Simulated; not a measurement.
# The ZnSe/CdS superlattice along [001]: levels across the interface, part 3 of 4

Aim: core levels and layer-resolved states across the ZnSe/CdS superlattice along [001]. Spin–orbit coupling is left out of the bands throughout.

DFT, LDA, plane-wave PAW, default files, scalar-relativistic.

So far: The structure; Relaxation; Layer-resolved bands, DOS and potential.

### 3. Layer-resolved bands, DOS and potential (continued)

The planar mean, electrostatic potential oscillates, so the rows of the table below give means over windows of 0.5 Å about each position, cut where the curve ends. Its maxima inside the range that stand out by 2 % of the span (Å: eV): 1.27: -0.876, 3.96: -0.885, 6.79: -0.892, 9.63: -0.658, 11.75: -1.12, 13.31: -1.10, 14.72: -1.12, 16.28: -1.11, 17.69: -1.14, 19.25: -1.14, 20.52: -1.18, 22.22: -2.49. Its minima: 2.69: -2.73, 5.38: -2.73, 8.07: -2.73, 11.04: -2.49, 12.60: -2.33, 14.01: -2.48, 15.43: -2.33, 16.99: -2.48, 18.40: -2.33, 19.96: -2.48, 21.80: -2.76.

From the valence-band maximum. Planar mean, electrostatic potential against z; means over each step:

z (Å), planar mean, electrostatic potential (eV) and a bar from the least value:
```
      0.0      -2.49 ###
      0.5      -1.91 ###########
      1.0      -1.07 ########################
      1.5      -1.01 #########################
      2.0      -1.81 #############
      2.5      -2.52 ##
      3.0      -2.24 ######
      3.5      -1.41 ###################
      4.0      -0.93 ##########################
      4.5      -1.41 ###################
      5.0      -2.22 #######
      5.5      -2.52 ##
      6.0      -1.81 #############
      6.5      -1.01 #########################
      7.0      -1.06 ########################
      7.5      -1.88 ############
      8.0      -2.56 ##
      8.5      -2.16 ########
      9.0      -1.22 ######################
      9.5      -0.69 ##############################
     10.0      -0.70 ##############################
     10.5      -1.14 #######################
     11.0      -2.30 #####
     11.5      -1.63 ################
     12.0      -1.57 #################
     12.5      -2.27 ######
     13.0      -1.68 ###############
     13.5      -1.48 ##################
     14.0      -2.32 #####
     14.5      -1.51 #################
     15.0      -1.68 ###############
     15.5      -2.27 ######
     16.0      -1.58 ################
     16.5      -1.60 ################
     17.0      -2.31 #####
     17.5      -1.42 ###################
     18.0      -1.79 #############
     18.5      -2.25 ######
     19.0      -1.48 ##################
     19.5      -1.73 ##############
     20.0      -2.29 ######
     20.5      -1.38 ####################
     21.0      -2.02 ##########
     21.5      -2.65 
     22.0      -2.61 #
     22.5      -2.66
```

Shapes are the site's partial DOS without matrix elements, which overweights lines from ligand s bands. Intensity against emission energy less the core level's binding energy, zero at the valence-band maximum; read off at these points; 7 of 11 lines; values in % of the unpolarised maximum:

| emission energy less the core level's binding energy (eV) | Zn L-alpha | Se K-beta valence | Se K-beta valence, E along x | Se K-beta valence, E along y | Se K-beta valence, E along z | Se L3-N1 | S K-beta |
| --- | --- | --- | --- | --- | --- | --- | --- |
| -15.0 | 0.587 | 2.02 | 2.03 | 2.01 | 2.01 | 16.9 | 0.429 |
| -14.0 | 0.819 | 2.48 | 2.50 | 2.48 | 2.48 | 39.2 | 0.543 |
| -13.0 | 1.32 | 3.10 | 3.12 | 3.09 | 3.09 | 89.8 | 0.737 |
| -12.0 | 1.64 | 3.83 | 3.85 | 3.82 | 3.81 | 76.3 | 0.948 |
| -11.0 | 1.98 | 4.89 | 4.92 | 4.89 | 4.86 | 30.2 | 1.30 |
| -10.0 | 3.09 | 6.69 | 6.73 | 6.70 | 6.64 | 14.0 | 2.18 |
| -9.0 | 5.86 | 9.94 | 9.97 | 9.99 | 9.87 | 8.19 | 5.28 |
| -8.0 | 15.1 | 15.9 | 16.1 | 15.9 | 15.7 | 6.13 | 14.7 |
| -7.0 | 63.2 | 25.3 | 26.3 | 24.9 | 24.8 | 5.54 | 9.28 |
| -6.5 | 99.4 | 30.3 | 31.7 | 29.7 | 29.6 | 6.06 | 9.26 |
| -6.0 | 69.1 | 35.4 | 36.9 | 34.5 | 34.6 | 6.22 | 10.3 |
| -5.0 | 17.2 | 49.1 | 50.5 | 48.3 | 48.5 | 6.61 | 30.4 |
| -4.0 | 7.59 | 61.2 | 61.7 | 61.0 | 61.0 | 7.14 | 39.7 |
| -3.0 | 4.73 | 81.2 | 81.8 | 80.7 | 81.2 | 5.62 | 63.5 |
| -2.0 | 3.74 | 99.2 | 99.3 | 98.9 | 99.4 | 4.00 | 99.4 |
| -1.9 | 3.66 | 99.7 | 99.7 | 99.5 | 100 | 3.83 | 99.9 |
| -1.8 | 3.58 | 100.0 | 99.8 | 99.8 | 100 | 3.66 | 99.6 |
| -1.0 | 2.90 | 89.0 | 87.2 | 89.7 | 90.1 | 2.40 | 72.6 |
| 0.0 | 1.44 | 53.4 | 51.2 | 54.9 | 54.2 | 1.30 | 16.8 |
| 1.0 | 0.819 | 26.8 | 25.8 | 27.5 | 27.1 | 0.886 | 5.12 |

Table of broadened DOS, unweighted empty DOS by E, zero at the valence-band maximum; read off at these points:

E (eV), broadened DOS, unweighted empty DOS (states/eV/cell) and a bar:
```
    -0.97        0.0 
    -0.77        0.0 
    -0.67        0.0 
    -0.47        0.0 
    -0.27        0.0 
    -0.07        0.0 
     0.03        0.0 
     0.23        0.0 
     0.43        0.0 
     0.63        0.0 
     0.73        0.0 
     0.93        0.0 
     1.13        0.1 
     1.23        0.1 
     1.43        0.2 #
     1.63        0.3 #
     1.83        0.4 #
     1.93        0.5 #
     2.13        0.8 ##
     2.33        1.4 ####
     2.53        2.3 ######
     2.63        2.9 #######
     2.83        4.2 ###########
     3.03        5.7 ###############
     3.23        7.3 ###################
     3.33        8.2 #####################
     3.53        9.9 ##########################
     3.73       11.2 #############################
     3.83       11.5 ##############################
     4.03       11.0 #############################
     4.23        9.6 #########################
     4.43        8.3 ######################
     4.53        7.8 ####################
     4.73        7.4 ###################
     4.93        8.1 #####################
     5.13        9.3 ########################
     5.23        9.8 #########################
     5.43       10.5 ###########################
```

The spectra weight each projected shell by its atomic cross section (Dirac–Hartree–Slater) and angular factor, for linear light with the analyser at 0° from the polarisation. Broadening, on top of any smearing of the DOS itself: a Gaussian of 0.15 eV and a Lorentzian of 0.1 eV plus 0.08 times the binding energy (full widths), Fermi edge at 20 K. Curves are cut 10 eV under the photon energy, above any shell that the free atom's threshold puts out of reach, or at the lower edge of the window: 11.2 eV at 21.2 eV, 15.2 eV at 40.8 eV, 15.2 eV at 1486.7 eV, 15.2 eV at 5414.7 eV and 15.2 eV at 5950 eV. A star in tables and legends marks shells that hold the states left over by the projection (1.1 % of the filled ones), a stand-in for orbitals that the files don't project on. Dipole terms alone, which is rough above 3 keV; no background, satellites or final-state effects.

How the area divides among the shells (%):

| shell | 21.2 eV | 40.8 eV | 1486.7 eV | 5414.7 eV | 5950 eV |
| --- | --- | --- | --- | --- | --- |
| Zn 4s | 0.1 | 0.2 | 0.9 | 3.1 | 3.3 |
| Zn 3d | 6.8 | 11.8 | 20.7 | 5.8 | 5.2 |
| Se 4s | 0.0 | 0.7 | 5.7 | 21.4 | 23.3 |
| Se 4p | 51.1 | 3.1 | 8.7 | 13.2 | 13.2 |
| Cd 5s | 0.0 | 0.1 | 0.8 | 3.5 | 3.9 |
| Cd 4d | 14.4 | 80.6 | 55.3 | 40.1 | 37.8 |
| S 3s | 0.0 | 2.0 | 5.1 | 11.4 | 11.9 |
| S 3p | 27.4 | 1.3 | 2.6 | 1.3 | 1.2 |

Regions along c: ZnSe middle from 2.8 to 6.9 Å, CdS middle from 14.0 to 18.2 Å.

The largest force component on a free atom is 0.008 eV/Å, so the atoms are at rest for these settings too.

### 4. An end member: ZnSe

System of this step: ZnSe. Symmetry: F-43m, No. 216, cubic system. The conventional cell has a = 5.668 Å, b = 5.668 Å, c = 5.668 Å, α = 90.00°, β = 90.00°, γ = 90.00°. Nearest to Zn lie 4 Se at 2.45 Å. Nearest to Se lie 4 Zn at 2.45 Å. Farther neighbours and most contacts between anions are not listed.

The pure end member fixes one end of the scale.

Input file input.yaml:

```yaml
crystal:
  lattice:
    - [4.0075983931, 0.0, 0.0]
    - [0.0, 4.0075983931, 0.0]
    - [0.0, 0.0, 5.6676]
  atoms:
    - { symbol: Zn, position: [0.0, 0.0, 0.0] }
    - { symbol: Se, position: [0.5, 0.0, 0.25] }
    - { symbol: Zn, position: [0.5, 0.5, 0.5] }
    - { symbol: Se, position: [0.0, 0.5, 0.75] }
kpoints:
  mp_grid: { grid: [8, 8, 6] }
scf:
  occupations: { method: fermi_dirac, width: 0.02 }
  n_extra_bands: 8
hamiltonian:
  xc: lda
  pseudopotentials: { kind: paw }
output:
  forces: true
  stress: true
  write_potential: true
  volumetric_format: []
  dos:
    projected: true
    de: 0.05
    e_range: [-30, 12]
    nscf_kmesh: { grid: [12, 12, 8] }
```

Run with:

```sh
> dft run input.yaml --threads 4 --pin off --max-ram 10240MiB --backend cpu --events-out ev --progress --plain --runs-dir out
```

Numbers of over 12 decimals in the logs are rounded to 6 here.

What it wrote:

```text
[...]
Crystal: 4 atoms, lattice volume = 91.026 Å³
Basis set: ecut = 420 eV, 1787 PW (Γ)
Bands: 36, of which v1, the nominal top of the filled ones, is band 28 counted from 1 (27 counted from 0)
Symmetry: 16 space group operations
[...]
k-points: 60 of 384 (time reversal used)
[...]
SCF iter   1: F=—  HF=-17261.654222 eV  |F-HF|=—  |Δ(HF+E_count)|=         —  Δρ=5.33e-3  dr2=1.54e-2  ethr=1.77e-3  ⟨swp⟩=6.3  Hψ=9531  notcnv=0
[...]
SCF iter   8: F=-17261.648977 eV  HF=-17261.648977 eV  |F-HF|=1.82e-11  |Δ(HF+E_count)|=   4.04e-8  Δρ=1.79e-6  dr2=3.68e-9  ethr=1.79e-10  ⟨swp⟩=11.1  Hψ=15174  notcnv=0
SCF 1 converged in 8 iterations: F = -17261.648977 eV  dr2 = 3.68e-9
[...]
SCF converged after 8 iterations
Free energy (F): -17261.648977 eV
[...]
Internal energy: -17261.648977 eV  (E = F + TS)
E sigma→0 (E₀):  -17261.648977 eV
Fermi energy:    6.981504 eV
[...]
--- Stress (GPa, compression-positive) ---
       -3.392329       0.000000      -0.000000
        0.000000      -3.392329      -0.000000
       -0.000000       0.000000      -3.401409
  P = ⅓ Tr σ = -3.3954 GPa (-33.954 kbar)
--- Band table (eV; the first three rows and the last of 60) ---
  k-point 0: bands = [... 24 lower, 4.2532, 6.4532, 6.4533, 6.4533, 7.4854, 9.2684, 9.7803, 12.1701, ... 4 higher]
  k-point 1: bands = [... 24 lower, 4.3697, 5.6159, 6.2478, 6.2478, 8.3830, 9.3817, 9.9147, 11.7666, ... 4 higher]
  k-point 2: bands = [... 24 lower, 4.7003, 4.7003, 5.7568, 5.7568, 9.5624, 9.7188, 10.2237, 10.9947, ... 4 higher]
  k-point 59: bands = [... 24 lower, 3.6547, 3.6547, 3.7579, 3.7579, 11.8002, 11.8002, 11.8978, 11.8978, ... 4 higher]
```

It took 13 s on 4 threads of Arm Neoverse V2, shared host; peak memory 0.51 GiB.

Numbers from this step:

| Quantity | Value |
| --- | --- |
| free energy | -17261.6490 eV |
| Fermi energy | 6.982 eV |
| symmetry operations | 16 |
| pressure | -3.395 GPa |
| gap on the k-mesh | 1.032 eV |
| share of occupied states in no projected shell | 0.0109 of the occupied states in the window |

The DOS has structure finer than the step of the table below, so its rows give means over 0.5 eV, whole bins alone (the curve runs from -14.8 to 6.71 eV). Peaks (eV: height): total -12.29: 8.61, -6.59: 56.7, -6.29: 62.5; Zn 3d -6.59: 51.9, -6.29: 62.0; Se 4p -6.59: 4.30, -4.79: 3.94, -1.79: 3.45, 3.71: 0.855; Se 4s -12.29: 8.08; Zn 4s -12.49: 0.569, -6.59: 0.438, -4.79: 2.12, 3.71: 1.37.

* holds the states left over by the projection beside any projected weight of its own. DOS against E, zero at the valence-band maximum; means over each step; values in states/eV/cell:

| E (eV) | total | Zn 3d | Se 4p | Se 4s | Zn 4s | Zn 4p* |
| --- | --- | --- | --- | --- | --- | --- |
| -14.0 | 0 | 0 | 0 | 0 | 0 | 0 |
| -13.5 | 0.0598 | 1.5e-4 | 1.7e-4 | 0.0422 | 0.0171 | 0 |
| -13.0 | 1.47 | 0.0183 | 0.0110 | 1.14 | 0.299 | 0 |
| -12.5 | 6.00 | 0.199 | 0.0240 | 5.36 | 0.395 | 0 |
| -12.0 | 0.476 | 0.0199 | 5.4e-4 | 0.447 | 0.00673 | 0 |
| -11.5 | 0 | 0 | 0 | 0 | 0 | 0 |
| -11.0 | 0 | 0 | 0 | 0 | 0 | 0 |
| -10.5 | 0 | 0 | 0 | 0 | 0 | 0 |
| -10.0 | 0 | 0 | 0 | 0 | 0 | 0 |
| -9.5 | 0 | 0 | 0 | 0 | 0 | 0 |
| -9.0 | 0 | 0 | 0 | 0 | 0 | 0 |
| -8.5 | 0 | 0 | 0 | 0 | 0 | 0 |
| -8.0 | 0 | 0 | 0 | 0 | 0 | 0 |
| -7.5 | 0 | 0 | 0 | 0 | 0 | 0 |
| -7.0 | 0.137 | 0.123 | 0.0118 | 1.8e-5 | 0.00198 | 1.4e-4 |
| -6.5 | 31.9 | 30.2 | 1.44 | 0.0170 | 0.190 | 0.0250 |
| -6.0 | 8.00 | 7.72 | 0.0904 | 0.111 | 0.0728 | 0.0103 |
| -5.5 | 0.0150 | 3.6e-4 | 0.0107 | 2.7e-4 | 0.00344 | 1.5e-4 |
| -5.0 | 2.10 | 0.133 | 1.31 | 0.0411 | 0.603 | 0.0192 |
| -4.5 | 3.09 | 0.308 | 1.77 | 0.111 | 0.870 | 0.0343 |
| -4.0 | 1.11 | 0.144 | 0.622 | 0.0842 | 0.238 | 0.0201 |
| -3.5 | 0.691 | 0.0839 | 0.402 | 0.0624 | 0.127 | 0.0153 |
| -3.0 | 1.95 | 0.138 | 1.60 | 0.0463 | 0.0984 | 0.0653 |
| -2.5 | 2.87 | 0.166 | 2.44 | 0.0430 | 0.109 | 0.110 |
| -2.0 | 3.60 | 0.185 | 3.16 | 0.0290 | 0.0790 | 0.150 |
| -1.5 | 3.56 | 0.194 | 3.13 | 0.0238 | 0.0574 | 0.151 |
| -1.0 | 3.32 | 0.192 | 2.95 | 0.0110 | 0.0268 | 0.132 |
| -0.5 | 1.46 | 0.0929 | 1.31 | 0.00352 | 0.00769 | 0.0492 |
| 0.0 | 0.234 | 0.0159 | 0.212 | 2.0e-4 | 4.0e-4 | 0.00559 |
| 0.5 | 0 | 0 | 0 | 0 | 0 | 0 |
| 1.0 | 5.6e-4 | 0 | 3.9e-5 | 1.6e-4 | 3.6e-4 | 0 |
| 1.5 | 0.0176 | 1.2e-4 | 0.00331 | 0.00394 | 0.00998 | 2.4e-4 |
| 2.0 | 0.0729 | 5.0e-4 | 0.0178 | 0.0136 | 0.0390 | 0.00203 |
| 2.5 | 0.406 | 0.00144 | 0.0953 | 0.0469 | 0.211 | 0.0513 |
| 3.0 | 1.29 | 0.00397 | 0.264 | 0.0911 | 0.525 | 0.406 |
| 3.5 | 2.98 | 0.00966 | 0.591 | 0.108 | 0.984 | 1.29 |
| 4.0 | 3.04 | 0.00904 | 0.646 | 0.0735 | 1.01 | 1.31 |
| 4.5 | 1.62 | 0.00423 | 0.311 | 0.0183 | 0.432 | 0.859 |
| 5.0 | 1.51 | 0.00304 | 0.220 | 0.00923 | 0.277 | 0.999 |
| 5.5 | 3.09 | 0.00507 | 0.300 | 0.0114 | 0.342 | 2.44 |
| 6.0 | 2.26 | 0.00296 | 0.145 | 0.00515 | 0.146 | 1.96 |

From the valence-band maximum. Table of planar mean, electrostatic potential by z:

z (Å), planar mean, electrostatic potential (eV) and a bar from the least value:
```
     0.00      -2.59 
     0.28      -2.11 ########
     0.57      -1.49 ##################
     0.85      -1.10 ########################
     0.99      -0.87 ###########################
     1.28      -0.73 ##############################
     1.56      -0.73 ##############################
     1.84      -0.87 ###########################
     2.13      -1.36 ####################
     2.41      -1.70 ##############
     2.69      -2.47 ##
     2.83      -2.59 
     3.12      -2.11 ########
     3.40      -1.49 ##################
     3.68      -1.10 ########################
     3.97      -0.79 ############################
     4.25      -0.70 ##############################
     4.53      -0.79 ############################
     4.68      -0.87 ###########################
     4.96      -1.36 ####################
     5.24      -1.70 ##############
     5.53      -2.47 ##
```

The spectra weight each projected shell by its atomic cross section (Dirac–Hartree–Slater) and angular factor, for linear light with the analyser at 0° from the polarisation. Broadening, on top of any smearing of the DOS itself: a Gaussian of 0.35 eV and a Lorentzian of 0.2 eV plus 0 times the binding energy (full widths), Fermi edge at 20 K. Curves are cut 10 eV under the photon energy, above any shell that the free atom's threshold puts out of reach, or at the lower edge of the window: 11.2 eV at 21.2 eV, 14.8 eV at 100 eV, 14.8 eV at 1486.7 eV, 14.8 eV at 2984.3 eV and 14.8 eV at 5950 eV. Dipole terms alone, which is rough above 3 keV; no background, satellites or final-state effects.

How the area divides among the shells (%):

| shell | 21.2 eV | 100 eV | 1486.7 eV | 2984.3 eV | 5950 eV |
| --- | --- | --- | --- | --- | --- |
| Zn 4s | 0.1 | 0.5 | 2.5 | 4.9 | 7.5 |
| Zn 3d | 11.8 | 95.2 | 57.3 | 30.1 | 11.4 |
| Se 4s | 0.0 | 2.9 | 16.0 | 32.6 | 52.0 |
| Se 4p | 87.9 | 1.4 | 24.0 | 32.2 | 29.0 |

(Part 3 of 4 ends here.)

[Logs are printed without paths, hosts, clocks, repeated set-up lines and the standing remarks that a program may print on its own settings, such as how far it seeks lower states.]

[Hosts, paths, dates, database ids (printed as entryN), source tags and the programs' standing remarks are cut or masked in the printed files.]

[Maps of the electrostatic potential energy from the program leave out the sawtooth potential of an applied field or a dipole correction, so their vacuum need not be flat; work functions include it.]
